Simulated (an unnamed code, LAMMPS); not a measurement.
# Glassy 63SiO2-16Na2O-21K2O (mol %) (114 atoms): a short ab initio trajectory

Aim: follow glassy 63SiO2-16Na2O-21K2O (mol %) (114 atoms) for a short time with forces from DFT, then look at structure and electrons in the last frame.

Program: the unnamed code. Level of theory: Kohn-Sham DFT, r2SCAN, PAW (set soft_2), plane waves. Results are calculated unless marked as measured.

Most raw output is cut from this account.

### Step 1. Set-up

The cell holds 114 atoms: 24 Si, 12 Na, 16 K and 62 O. Its edges and angles: a = 11.776 Å, b = 11.776 Å, c = 11.776 Å, α = 90.0°, β = 90.0°, γ = 90.0°. 114 atoms (24 Si, 12 Na, 16 K, 62 O) placed at random at 2.46 g/cm³, melted at 4000 K for 10 ps at fixed volume with the Morse and Coulomb pair potential with partial charges (Pedone, Malavasi, Menziani, Cormack and Segre, J. Phys. Chem. B 110, 11780 (2006)). Quenched from 4000 K to 300 K at 10 K/ps and fixed volume, held 10 ps at zero pressure.

What the set-up can't give: The quench rate of 10 K/ps is orders of magnitude faster than experiment, which tends to freeze in extra defects. The network of bonds at the start is that of the classical potential that made the cell. The Brillouin zone is sampled at Γ only, in a cell whose shortest periodic width is 12 Å.

### Step 2. How the cell was made

A classical potential supplies the starting structure, since it reaches far longer times than DFT.

This step: classical MD, Morse and Coulomb pair potential with partial charges (Pedone, Malavasi, Menziani, Cormack and Segre, J. Phys. Chem. B 110, 11780 (2006)) (LAMMPS 22 Jul 2025 - Update 4).

File in.lmp:

```
# melt-quench of Si24Na12K16O62
units metal
atom_style charge
boundary p p p
region box block 0 12.0084 0 12.0084 0 12.0084
create_box 4 box
mass 1 28.0850   # Si
mass 2 22.9898   # Na
mass 3 39.0983   # K
mass 4 15.9990   # O
create_atoms 1 random 24 254150 NULL overlap 1.5 maxtry 2000
create_atoms 2 random 12 254157 NULL overlap 1.5 maxtry 2000
create_atoms 3 random 16 254164 NULL overlap 1.5 maxtry 2000
create_atoms 4 random 62 254171 NULL overlap 1.5 maxtry 2000
pair_style hybrid/overlay pedone 5.5 coul/long 8.0
pair_coeff * * coul/long
pair_coeff 1 4 pedone 0.340554 2.006700 2.100000 1   # Si-O
pair_coeff 2 4 pedone 0.023363 1.763867 3.006315 5   # Na-O
pair_coeff 3 4 pedone 0.011612 2.062605 3.305308 5   # K-O
pair_coeff 4 4 pedone 0.042395 1.379316 3.618701 22   # O-O
set type 1 charge 2.4
set type 2 charge 0.6
set type 3 charge 0.6
set type 4 charge -1.2
kspace_style pppm 1.0e-4
neigh_modify delay 0 every 1 check yes
thermo_style custom step time temp pe press density
thermo_modify norm yes
timestep 0.002
thermo 100
min_style cg
minimize 1e-4 1e-4 200 2000
reset_timestep 0
velocity all create 4000 254151 mom yes dist gaussian
# [... 11 lines left out ...]
fix md all nvt temp 4000 300 0.2
run 185000 post no
unfix md
thermo 1666
fix md all npt temp 300 300 0.2 iso 0 0 2
run 5000 post no
unfix md
write_dump all custom glass.dump id type xs ys zs modify sort id
```

Run with:

```sh
> lmp -in in.lmp -log none -nocite
```

### Step 3. Single point at the start

A single point comes first, to see the forces before anything moves.

File input.yaml:

```yaml
crystal:
  lattice:
    - [11.77591, 0.0, 0.0]
    - [0.0, 11.77591, 0.0]
    - [0.0, 0.0, 11.77591]
  atoms:
    - { symbol: Si, position: [0.01356, 0.4788, 0.82628] }
    - { symbol: Si, position: [0.46603, 0.53226, 0.19629] }
    - { symbol: Si, position: [0.06229, 0.45726, 0.57109] }
    - { symbol: Si, position: [0.44582, 0.50217, 0.75653] }
    - { symbol: Si, position: [0.6039, 0.13578, 0.78829] }
    - { symbol: Si, position: [0.6068, 0.10844, 0.20347] }
    - { symbol: Si, position: [0.47116, 0.70104, 0.39779] }
    - { symbol: Si, position: [0.31045, 0.02422, 0.49389] }
    - { symbol: Si, position: [0.00504, 0.8813, 0.34948] }
    - { symbol: Si, position: [0.41546, 0.28132, 0.30045] }
    - { symbol: Si, position: [0.93387, 0.04684, 0.03085] }
    - { symbol: Si, position: [0.27916, 0.59858, 0.55046] }
    - { symbol: Si, position: [0.92669, 0.64595, 0.23168] }
    - { symbol: Si, position: [0.7432, 0.04574, 0.58119] }
    - { symbol: Si, position: [0.693, 0.79915, 0.46552] }
    - { symbol: Si, position: [0.95001, 0.26778, 0.18506] }
    - { symbol: Si, position: [0.35286, 0.06859, 0.74438] }
    - { symbol: Si, position: [0.82808, 0.09398, 0.34358] }
    - { symbol: Si, position: [0.42513, 0.93374, 0.26981] }
    - { symbol: Si, position: [0.1477, 0.83142, 0.58175] }
    - { symbol: Si, position: [0.84262, 0.58059, 0.47208] }
    - { symbol: Si, position: [0.70292, 0.93178, 0.93549] }
    - { symbol: Si, position: [0.17422, 0.94778, 0.14991] }
    - { symbol: Si, position: [0.21468, 0.20812, 0.1468] }
    - { symbol: Na, position: [0.84512, 0.31424, 0.49126] }
    - { symbol: Na, position: [0.50872, 0.23993, 0.57295] }
    - { symbol: Na, position: [0.1234, 0.20185, 0.89748] }
    - { symbol: Na, position: [0.15391, 0.9658, 0.86025] }
    - { symbol: Na, position: [0.9596, 0.51288, 0.04726] }
    - { symbol: Na, position: [0.79504, 0.85595, 0.17499] }
    - { symbol: Na, position: [0.93218, 0.9293, 0.75978] }
    - { symbol: Na, position: [0.31887, 0.30358, 0.85549] }
    - { symbol: Na, position: [0.71679, 0.43643, 0.72883] }
    - { symbol: Na, position: [0.09041, 0.23466, 0.39529] }
    - { symbol: Na, position: [0.6385, 0.71544, 0.15736] }
    - { symbol: Na, position: [0.21498, 0.69383, 0.13975] }
    - { symbol: K, position: [0.89025, 0.21441, 0.80985] }
    - { symbol: K, position: [0.45684, 0.70379, 0.9755] }
    - { symbol: K, position: [0.42468, 0.00339, 0.98899] }
    - { symbol: K, position: [0.47312, 0.33132, 0.97878] }
    - { symbol: K, position: [0.53797, 0.48839, 0.52057] }
    - { symbol: K, position: [0.05329, 0.11844, 0.62012] }
    - { symbol: K, position: [0.69183, 0.42824, 0.27815] }
    - { symbol: K, position: [0.96804, 0.78649, 0.98729] }
    - { symbol: K, position: [0.26488, 0.30128, 0.59864] }
    - { symbol: K, position: [0.75812, 0.34148, 0.98394] }
    - { symbol: K, position: [0.19456, 0.46066, 0.30007] }
    - { symbol: K, position: [0.54372, 0.81576, 0.73514] }
    - { symbol: K, position: [0.90026, 0.71699, 0.71433] }
    - { symbol: K, position: [0.71831, 0.62522, 0.92542] }
    - { symbol: K, position: [0.20005, 0.49888, 0.03649] }
    - { symbol: K, position: [0.22277, 0.73191, 0.84559] }
    - { symbol: O, position: [0.57323, 0.73525, 0.48541] }
    - { symbol: O, position: [0.09002, 0.2701, 0.18937] }
    - { symbol: O, position: [0.05357, 0.85079, 0.48895] }
    - { symbol: O, position: [0.05568, 0.59609, 0.87734] }
    - { symbol: O, position: [0.73132, 0.0845, 0.25029] }
    - { symbol: O, position: [0.1939, 0.7017, 0.58301] }
    - { symbol: O, position: [0.64468, 0.10362, 0.65528] }
    - { symbol: O, position: [0.18874, 0.49668, 0.51568] }
    - { symbol: O, position: [0.77466, 0.12005, 0.46525] }
    - { symbol: O, position: [0.92773, 0.17495, 0.08899] }
    - { symbol: O, position: [0.4589, 0.37543, 0.71136] }
    - { symbol: O, position: [0.34962, 0.94502, 0.79142] }
    - { symbol: O, position: [0.97584, 0.96272, 0.1255] }
    - { symbol: O, position: [0.26219, 0.25606, 0.02984] }
    - { symbol: O, position: [0.51505, 0.6041, 0.31018] }
    - { symbol: O, position: [0.76595, 0.47621, 0.50974] }
    - { symbol: O, position: [0.87792, 0.4915, 0.80605] }
    - { symbol: O, position: [0.1792, 0.08291, 0.13516] }
    - { symbol: O, position: [0.02893, 0.34086, 0.5194] }
    - { symbol: O, position: [0.30416, 0.2299, 0.24511] }
    - { symbol: O, position: [0.70611, 0.81171, 0.33514] }
    - { symbol: O, position: [0.84969, 0.66975, 0.12844] }
    - { symbol: O, position: [0.44207, 0.39604, 0.23066] }
    - { symbol: O, position: [0.38902, 0.006, 0.3838] }
    - { symbol: O, position: [0.04796, 0.59434, 0.18824] }
    - { symbol: O, position: [0.80325, 0.00263, 0.99681] }
    [... 30 atom lines left out ...]
    - { symbol: O, position: [0.53406, 0.99087, 0.21038] }
    - { symbol: O, position: [0.60892, 0.16754, 0.08487] }
    - { symbol: O, position: [0.32119, 0.93151, 0.18319] }
    - { symbol: O, position: [0.90133, 0.97599, 0.3577] }
    - { symbol: O, position: [0.00286, 0.05379, 0.91826] }
    - { symbol: O, position: [0.16878, 0.86657, 0.0456] }
kpoints:
  mp_grid: { grid: [1, 1, 1] }
hamiltonian:
  xc: r2scan
scf:
  occupations: { method: fixed }
output:
  forces: true
```

Run with:

```sh
> dft run input.yaml --threads 4 --pin off --max-ram 8192MiB --backend cpu --events-out ev --progress --plain --runs-dir out
```

The job ended after 94 s (4 threads of Arm Neoverse N1, shared host; peak memory 4.6 GiB; 6.2 min of CPU time).

The run gave:

- free energy: -93258.8130 eV
- free energy per atom: -818.0598 eV/atom
- SCF cycles: 9
- r.m.s. force component: 1.269 eV/Å
- longest force: 4.979 eV/Å
- Fermi energy: 4.338 eV

The r.m.s. force component of 1.3 eV/Å sets the starting point.

Neighbours are counted within 2.12 Å (O-Si), 3.38 Å (O-K), 2.98 Å (O-Na).

Length of the force by element and coordination:

| element | coordination | atoms | mean length of the force (eV/Å) | spread | least | most |
| --- | --- | --- | --- | --- | --- | --- |
| K | all | 16 | 0.684 | 0.450 | 0.126 | 1.82 |
| K | 5 | 3 | 0.686 | 0.135 | 0.550 | 0.871 |
| K | 6 | 7 | 0.656 | 0.430 | 0.175 | 1.48 |
| K | 7 | 3 | 0.499 | 0.346 | 0.126 | 0.961 |
| K | 8 | 2 | 1.08 | 0.738 | 0.347 | 1.82 |
| K | 9 | 1 | 0.631 | 0 | 0.631 | 0.631 |
| Na | all | 12 | 0.949 | 0.451 | 0.386 | 1.95 |
| Na | 3 | 1 | 1.95 | 0 | 1.95 | 1.95 |
| Na | 4 | 5 | 0.827 | 0.428 | 0.386 | 1.62 |
| Na | 5 | 5 | 0.828 | 0.256 | 0.53 | 1.26 |
| Na | 8 | 1 | 1.17 | 0 | 1.17 | 1.17 |
| O | all | 62 | 1.88 | 1.06 | 0.437 | 4.85 |
| O | 2 | 6 | 1.96 | 1.40 | 0.489 | 4.77 |
| O | 3 | 18 | 1.55 | 0.709 | 0.545 | 3.35 |
| O | 4 | 14 | 1.98 | 0.994 | 0.715 | 4.75 |
| O | 5 | 11 | 1.59 | 0.640 | 0.455 | 2.62 |
| O | 6 | 13 | 2.41 | 1.35 | 0.437 | 4.85 |
| Si | all | 24 | 3.02 | 0.923 | 0.786 | 4.98 |

### Step 4. Dynamics started at 300 K

A Langevin thermostat couples each atom to a heat bath, at the price of damped dynamics. The time step is 1.0 fs.

input.yaml: that of step 3 with these lines changed.

```diff
@@ -15 +15,8 @@
   forces: true
+md:
+  timestep: 1.0
+  n_steps: 60
+  ensemble: nvt_langevin
+  temperature: 300
+  initial_velocities: maxwell_boltzmann
+  seed: 2689
```

Wall time 72 min (4 threads); peak memory 4.9 GiB; 4.8 h of CPU time.

The program notes that it switched symmetry off.

Rows from the run:

| time (fs) | T (K) | potential (meV/atom) |
| --- | --- | --- |
| 0.0 | 297 | 0.0 |
| 4.0 | 336 | -6.7 |
| 8.0 | 436 | -22.6 |
| 12.0 | 474 | -28.2 |
| 16.0 | 423 | -24.0 |
| 20.0 | 389 | -20.7 |
| 24.0 | 420 | -23.6 |
| 28.0 | 432 | -26.6 |
| 32.0 | 408 | -27.0 |
| 36.0 | 444 | -31.2 |
| 40.0 | 466 | -37.8 |
| 44.0 | 478 | -41.2 |
| 48.0 | 464 | -40.6 |
| 52.0 | 440 | -38.4 |
| 56.0 | 422 | -36.8 |
| 60.0 | 417 | -38.6 |

Mean square displacement from the first frame to the last: Si 0.023 Å², Na 0.18 Å², K 0.056 Å², O 0.047 Å².

The mean square displacement by time lag:

| time lag (fs) | K (Å²) | Na (Å²) | O (Å²) | Si (Å²) |
| --- | --- | --- | --- | --- |
| 1.0 | 2.4e-5 | 6.8e-5 | 6.1e-5 | 3.8e-5 |
| 2.0 | 9.6e-5 | 2.7e-4 | 2.4e-4 | 1.5e-4 |
| 3.0 | 2.2e-4 | 6.2e-4 | 5.5e-4 | 3.4e-4 |
| 5.0 | 5.9e-4 | 0.00173 | 0.00150 | 9.2e-4 |
| 7.0 | 0.00115 | 0.00340 | 0.00289 | 0.00174 |
| 8.0 | 0.00149 | 0.00445 | 0.00373 | 0.00222 |
| 9.0 | 0.00187 | 0.00563 | 0.00464 | 0.00274 |
| 10.0 | 0.00230 | 0.00696 | 0.00563 | 0.00330 |
| 13.0 | 0.00381 | 0.0118 | 0.00893 | 0.00508 |
| 14.0 | 0.00439 | 0.0136 | 0.0101 | 0.00568 |
| 15.0 | 0.00501 | 0.0157 | 0.0113 | 0.00628 |
| 16.0 | 0.00566 | 0.0178 | 0.0125 | 0.00687 |
| 17.0 | 0.00635 | 0.0201 | 0.0137 | 0.00745 |
| 20.0 | 0.00861 | 0.0277 | 0.0173 | 0.00905 |
| 21.0 | 0.00942 | 0.0304 | 0.0185 | 0.00952 |
| 22.0 | 0.0103 | 0.0333 | 0.0196 | 0.00998 |
| 23.0 | 0.0111 | 0.0363 | 0.0207 | 0.0104 |
| 25.0 | 0.0130 | 0.0427 | 0.0229 | 0.0112 |
| 27.0 | 0.0149 | 0.0494 | 0.0249 | 0.0119 |
| 28.0 | 0.0159 | 0.0529 | 0.0259 | 0.0122 |
| 30.0 | 0.0180 | 0.0602 | 0.0278 | 0.0128 |

Over the second half of 60 fs the temperature averages 441 K with swings of 22 K r.m.s. From first frame to last Na has the largest mean square displacement, 0.18 Å² at the end; the farthest move is 0.80 Å. The mean temperature of 441 K lies well off the 300 K of the input, so the thermostat hasn't yet brought the run to equilibrium. The count of bonds goes from 267 in the first frame to 273 in the last, by one set of cutoffs: 4 pairs passed out of them and 10 came within. The run spans 0.06 ps, too short for its means to be equilibrium values.

### Step 5. Structure statistics late in the run

The g(r) is a mean over the second half; what follows it is taken at the last frame.

Bonds before and after, by the cutoffs listed below:

| pair | bonds before | bonds after | mean before (Å) | mean after (Å) | spread before (Å) | spread after (Å) |
| --- | --- | --- | --- | --- | --- | --- |
| O-Si | 96 | 96 | 1.617 | 1.629 | 0.056 | 0.046 |
| O-K | 113 | 114 | 2.938 | 2.913 | 0.258 | 0.248 |
| O-Na | 58 | 63 | 2.453 | 2.470 | 0.230 | 0.222 |

Density 2.61 g/cm³, 14.32 Å³ an atom.

Mean of 17 frames. Pair distribution functions g(r), in bins of 0.2 Å:

| r (Å) | total | O-O | O-Si | O-K | O-Na | Si-Si | Si-K |
| --- | --- | --- | --- | --- | --- | --- | --- |
| 1.50 | 0.85 | 0.00 | 3.73 | 0.00 | 0.00 | 0.00 | 0.00 |
| 1.70 | 2.71 | 0.00 | 11.81 | 0.00 | 0.00 | 0.00 | 0.00 |
| 1.90 | 0.01 | 0.00 | 0.03 | 0.00 | 0.00 | 0.00 | 0.00 |
| 2.10 | 0.15 | 0.00 | 0.00 | 0.00 | 1.32 | 0.00 | 0.00 |
| 2.30 | 0.42 | 0.03 | 0.08 | 0.12 | 3.28 | 0.00 | 0.00 |
| 2.50 | 0.97 | 1.57 | 0.00 | 0.99 | 2.92 | 0.00 | 0.00 |
| 2.70 | 2.04 | 4.82 | 0.00 | 2.86 | 1.08 | 0.00 | 0.00 |
| 2.90 | 0.91 | 0.75 | 0.07 | 2.77 | 0.58 | 0.71 | 0.00 |
| 3.10 | 0.81 | 0.39 | 0.07 | 1.30 | 0.26 | 4.89 | 0.94 |
| 3.30 | 0.95 | 0.62 | 0.49 | 0.67 | 0.51 | 2.21 | 2.41 |
| 3.50 | 1.08 | 0.92 | 1.04 | 0.48 | 0.69 | 0.15 | 2.83 |
| 3.70 | 0.90 | 0.62 | 1.36 | 0.66 | 0.56 | 0.00 | 1.75 |
| 3.90 | 1.00 | 0.78 | 1.28 | 0.96 | 0.96 | 0.45 | 1.95 |
| 4.10 | 1.09 | 0.70 | 2.21 | 0.69 | 0.88 | 0.78 | 1.04 |
| 4.30 | 1.07 | 0.99 | 1.54 | 0.90 | 1.14 | 0.62 | 0.86 |
| 4.50 | 0.96 | 1.02 | 0.70 | 0.93 | 1.69 | 0.86 | 0.65 |
| 4.70 | 0.99 | 1.09 | 0.90 | 0.97 | 1.25 | 1.00 | 0.69 |
| 4.90 | 1.09 | 1.21 | 0.84 | 1.18 | 1.50 | 1.52 | 0.63 |
| 5.10 | 1.10 | 1.42 | 0.93 | 1.33 | 0.76 | 1.20 | 0.42 |
| 5.30 | 0.98 | 1.24 | 0.77 | 1.15 | 0.63 | 1.48 | 0.42 |
| 5.50 | 0.84 | 0.90 | 0.89 | 0.92 | 0.72 | 0.98 | 0.49 |
| 5.70 | 0.93 | 0.86 | 1.01 | 0.89 | 0.87 | 1.18 | 0.89 |

Bonds by pair of elements; cutoffs follow the first minimum of g(r), held within bounds set by covalent radii, and pairs that aren't listed don't count as bonded:

| pair A-B | cutoff (Å) | bonds | mean length (Å) | spread (Å) | shortest (Å) | B about A | A about B |
| --- | --- | --- | --- | --- | --- | --- | --- |
| O-Si | 2.08 | 96 | 1.63 | 0.046 | 1.51 | 1.55 | 4 |
| O-K | 3.52 | 114 | 2.91 | 0.248 | 2.40 | 1.84 | 7.12 |
| O-Na | 3.09 | 63 | 2.47 | 0.222 | 2.02 | 1.02 | 5.25 |

How many atoms have how many bonded neighbours:

| element | mean | 2 | 3 | 4 | 5 | 6 | 7 | 8 | 9 |
| --- | --- | --- | --- | --- | --- | --- | --- | --- | --- |
| K | 7.12 | 0 | 0 | 0 | 1 | 3 | 6 | 5 | 1 |
| Na | 5.25 | 0 | 0 | 2 | 7 | 2 | 0 | 1 | 0 |
| O | 4.40 | 2 | 18 | 14 | 13 | 11 | 4 | 0 | 0 |
| Si | 4 | 0 | 0 | 24 | 0 | 0 | 0 | 0 | 0 |

Bond angles (no mean is given where the spread exceeds 20°):

| angle | count | mean (°) | spread (°) |
| --- | --- | --- | --- |
| K-O-Si | 151 | - | - |
| O-Si-O | 144 | 109 | 5.8 |
| O-Na-O | 140 | - | - |
| K-O-Na | 132 | - | - |

Oxygen atoms by the number of network formers (Si, P, Ge, B, Al, As, Ga) bound to them:

| network formers bound to O | O atoms | per cent |
| --- | --- | --- |
| 0 | 0 | 0 |
| 1 | 28 | 45.2 |
| 2 | 34 | 54.8 |

Network units: each former by its oxygen neighbours and how many of them bridge to another former:

| former | O neighbours | bridging O | atoms |
| --- | --- | --- | --- |
| Si | 4 | 1 | 2 |
| Si | 4 | 2 | 5 |
| Si | 4 | 3 | 12 |
| Si | 4 | 4 | 5 |

Bond length by coordination (bonds to H left out):

| element | coordination | atoms | mean bond length (Å) |
| --- | --- | --- | --- |
| K | 5 | 1 | 2.75 |
| K | 6 | 3 | 2.88 |
| K | 7 | 6 | 2.92 |
| K | 8 | 5 | 2.92 |
| K | 9 | 1 | 3.01 |
| Na | 4 | 2 | 2.35 |
| Na | 5 | 7 | 2.45 |
| Na | 6 | 2 | 2.54 |
| Na | 8 | 1 | 2.59 |
| O | 2 | 2 | 1.62 |
| O | 3 | 18 | 2.03 |
| O | 4 | 14 | 2.25 |
| O | 5 | 13 | 2.46 |
| O | 6 | 11 | 2.53 |
| O | 7 | 4 | 2.68 |

First main peaks of g(r), for some of the pairs, lie near 2.7 Å (O-O), 1.6 Å (O-Si), 2.8 Å (O-K), 2.4 Å (O-Na), 3.1 Å (Si-Si) and 3.4 Å (Si-K). With the cutoffs above, 38 % of K atoms have 7, 58 % of Na atoms have 5, 29 % of O atoms have 3 and all Si atoms have 4 bonded neighbours. 55 % of the oxygens bridge two formers (Si) and 45 % are non-bridging. The commonest Si unit has 4 oxygens, 3 of them shared with other formers (12 of 24 atoms).

(Part 1 of 2 ends here.)

[Logs are printed without paths, hosts, clocks, repeated set-up lines and the standing remarks that a program may print on its own settings, such as how far it seeks lower states.]

[Hosts, paths, dates, database ids (printed as entryN), source tags and the programs' standing remarks are cut or masked in the printed files.]
